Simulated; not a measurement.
# Changed inputs in constrained RPA: TaAgO3 (Pm-3m), part 2 of 2

Wanted: the sensitivity and cost of U and J for TaAgO3 (Pm-3m).

Constrained RPA on LDA, plane waves, PAW.

So far. Step 4 (Changed: accuracy high): On the Ag d shell, screening brings the on-site interaction from 18.8 eV down to U = 6.23 eV. Step 7 (Changed: volume -3 %): On the Ag d shell, screening brings the on-site interaction from 18.8 eV down to U = 6.21 eV.

## (8) Changed: volume +3 %

The cell differs from the one that the last finished run ended in (a 3.959 → 4.039 Å, b 3.959 → 4.039 Å, c 3.959 → 4.039 Å).

Contents of input.yaml:

```yaml
crystal:
  lattice:
    - [0.0, -4.0389702982, 0.0]
    - [0.0, 0.0, 4.0389702982]
    - [-4.0389702982, 0.0, 0.0]
  atoms:
    - { symbol: Ta, position: [0.0, 0.0, 0.0] }
    - { symbol: Ag, position: [0.5, 0.5, 0.5] }
    - { symbol: O, position: [0.0, 0.0, 0.5] }
    - { symbol: O, position: [0.0, 0.5, 0.0] }
    - { symbol: O, position: [0.5, 0.0, 0.0] }
kpoints:
  mp_grid: { grid: [6, 6, 6] }
hamiltonian:
  xc: lda
scf:
  occupations: { method: gaussian, width: 0.08 }
  n_extra_bands: 24
  max_iter: 150
  lower_state_search: "off"
output:
  crpa:
    kmesh: [4, 4, 4]
    target_bands: [v14, v1]
    projections: [{ species: Ag, l: d, shell: 4 }, { species: O, l: p, shell: 2 }]
  local_orbitals:
    kmesh: [8, 8, 8]
    orbitals: [{ species: Ag, l: d, shell: 4 }, { species: O, l: p, shell: 2 }]
    window: { bands: [v14, v1] }
    seedname: lo
```

Command:

```console
$ dft run input.yaml --threads 4 --pin off --max-ram 9216MiB --backend cpu --events-out ev --progress --plain --runs-dir out
```

Numbers of over 12 decimals in the logs are rounded to 6 here.

The program printed:

```text
[...]
Crystal: 5 atoms, lattice volume = 65.889 Å³
Basis set: ecut = 420 eV, 1309 PW (Γ)
Bands: 49, of which v1, the nominal top of the filled ones, is band 25 counted from 1 (24 counted from 0)
Symmetry: 48 space group operations
[...]
k-points: 20 of 216
[...]
screened: U = 3.9313 eV, U' = 2.8599 eV, J = 0.5672 eV
      screened, to within: U = 6.8e-3 eV, U' = 6.8e-3 eV, J = 8.1e-4 eV
      bare: V = 16.6937 eV, V' = 15.2024 eV, J = 0.7712 eV
    Site 4, 2P, 3 of 3 p orbitals (Wannier functions 12, 13, 14; wannier90's mr 1, 2, 3):
      screened: U = 3.9313 eV, U' = 2.8599 eV, J = 0.5672 eV
      screened, to within: U = 6.8e-3 eV, U' = 6.8e-3 eV, J = 8.1e-4 eV
      bare: V = 16.6937 eV, V' = 15.2024 eV, J = 0.7712 eV
[...]
[key lines of the parts left out:]
SCF converged after 6 iterations
Free energy (F): -18808.449480 eV
Fermi energy:    10.374031 eV
```

The job ended after 3.1 min (4 threads of Arm Neoverse V1, shared host; peak memory 0.79 GiB; 12 min of CPU time).

Numbers from this step:

```yaml
u: 6.255 eV
u_prime_inter_orbital: 5.155 eV
j: 0.5509 eV
bare_v: 18.78 eV
bare_j: 0.7173 eV
stated_bound_on_u: 0.01907 eV
u_over_bare_v: 0.3331
electrons_in_the_window: 28
head_of_the_constrained_inverse_dielectric_matrix: 0.1365
least_eigenvalue_of_the_projection_s_overlap: 0.5626
target_functions: 14
bands_in_the_sums: 50
r_m_s_miss_of_the_model_bands: 5.37e-4 eV
width_of_the_target_bands: 5.773 eV
weight_of_the_projected_orbitals_in_the_window: 0.8871
```

On the Ag d shell, screening brings the on-site interaction from 18.8 eV down to U = 6.26 eV.

## (9) Changed: r2SCAN

This step: constrained RPA on r2SCAN, plane waves, PAW.

input.yaml, the sections that differ from step 8:

```yaml
crystal:
  lattice:
    - [0.0, -3.99937, 0.0]
    - [0.0, 0.0, 3.99937]
    - [-3.99937, 0.0, 0.0]
  atoms:
    - { symbol: Ta, position: [0.0, 0.0, 0.0] }
    - { symbol: Ag, position: [0.5, 0.5, 0.5] }
    - { symbol: O, position: [0.0, 0.0, 0.5] }
    - { symbol: O, position: [0.0, 0.5, 0.0] }
    - { symbol: O, position: [0.5, 0.0, 0.0] }
hamiltonian:
  xc: r2scan
output:
  crpa:
    kmesh: [4, 4, 4]
    target_bands: [v14, v1]
    projections: [{ species: Ag, l: d, shell: 4 }, { species: O, l: p, shell: 2 }]
# kpoints, scf: as in step 8
```

The program printed:

```text
[...]
Crystal: 5 atoms, lattice volume = 63.970 Å³
Basis set: ecut = 500 eV, 1647 PW (Γ), exchange–correlation on 120×120×120 points (64 copies of the dense FFT grid, shifted against one another)
Bands: 49, of which v1, the nominal top of the filled ones, is band 25 counted from 1 (24 counted from 0)
Symmetry: 48 space group operations
[...]
k-points: 20 of 216
[...]
screened: U = 4.5506 eV, U' = 3.4205 eV, J = 0.5974 eV
      screened, to within: U = 7.3e-3 eV, U' = 7.3e-3 eV, J = 9.2e-4 eV
      bare: V = 17.0306 eV, V' = 15.4908 eV, J = 0.7957 eV
    Site 4, 2P, 3 of 3 p orbitals (Wannier functions 12, 13, 14; wannier90's mr 1, 2, 3):
      screened: U = 4.5506 eV, U' = 3.4205 eV, J = 0.5974 eV
      screened, to within: U = 7.3e-3 eV, U' = 7.3e-3 eV, J = 9.2e-4 eV
      bare: V = 17.0306 eV, V' = 15.4908 eV, J = 0.7957 eV
[...]
[key lines of the parts left out:]
SCF converged after 7 iterations
Free energy (F): -19257.244342 eV
Fermi energy:    11.321390 eV
```

Run time: 5.1 min. Hardware: 4 threads; peak memory 0.86 GiB.

This step gave:

```
U                                                 : 7.001 eV
U prime (inter-orbital)                           : 5.872 eV
J                                                 : 0.5654 eV
bare V                                            : 19.00 eV
bare J                                            : 0.7293 eV
stated bound on U                                 : 0.02023 eV
U over bare V                                     : 0.3685
electrons in the window                           : 28
head of the constrained inverse dielectric matrix : 0.1726
least eigenvalue of the projection's overlap      : 0.5884
target functions                                  : 14
bands in the sums                                 : 50
width of the target bands                         : 5.931 eV
weight of the projected orbitals in the window    : 0.8934
```

On the Ag d shell, screening brings the on-site interaction from 19.0 eV down to U = 7.00 eV.

## (10) Side by side

Times are wall times on 4 threads of Arm Neoverse V1, shared host, good to a factor of about two.

```csv
run,bare V (eV),U (eV),J (eV),bound on U (eV),width (eV),time
target window,18.77,6.231,0.551,0.0181,5.88,3.2 min
2×2×2 mesh,18.85,5.692,0.550,0.0170,5.88,20 s
accuracy high,18.77,6.232,0.551,0.0006,5.88,5.6 min
volume -3 %,18.77,6.206,0.550,0.0168,5.99,3.2 min
volume +3 %,18.78,6.255,0.551,0.0191,5.77,3.1 min
r2SCAN,19.00,7.001,0.565,0.0202,5.93,5.1 min
```

## (11) Summary of results

* target window: U 6.23 eV, J 0.55 eV
* 2×2×2 mesh: U 5.69 eV, J 0.55 eV
* accuracy high: U 6.23 eV, J 0.55 eV
* volume -3 %: U 6.21 eV, J 0.55 eV
* volume +3 %: U 6.26 eV, J 0.55 eV
* r2SCAN: U 7.00 eV, J 0.57 eV

What this shows: 2×2×2 mesh moves U by −0.54 eV at 0.10 times the time. Accuracy high moves U by +0.001 eV (within the solver's bounds, for the mean over orbitals). Volume -3 % moves U by −0.02 eV (within the solver's bounds, for the mean over orbitals). Volume +3 % moves U by +0.02 eV (within the solver's bounds, for the mean over orbitals). r2SCAN moves U by +0.77 eV. The printed bound covers the solver alone, not the mesh, and no denser mesh than the base was run. The parent state is non-magnetic and the interaction static (zero frequency); U depends on the window and the orbitals, so it belongs to this model alone. Spin-orbit coupling, which is strong for atoms this heavy, is left out. A window that holds the anion p bands defines a model with explicit ligands; its U belongs to that model and is not the U of DFT+U.

[Paths, hosts, dates, memory and timing lines, banners, echoed tables and standing remarks are left out of the program output.]

[Logs are printed without paths, hosts, clocks, repeated set-up lines and the standing remarks that a program may print on its own settings, such as how far it seeks lower states.]

[Runs of the session that timed out or met a known fault of the program may be left out.]

[Hosts, paths, dates, database ids (printed as entryN), source tags and the programs' standing remarks are cut or masked in the printed files.]
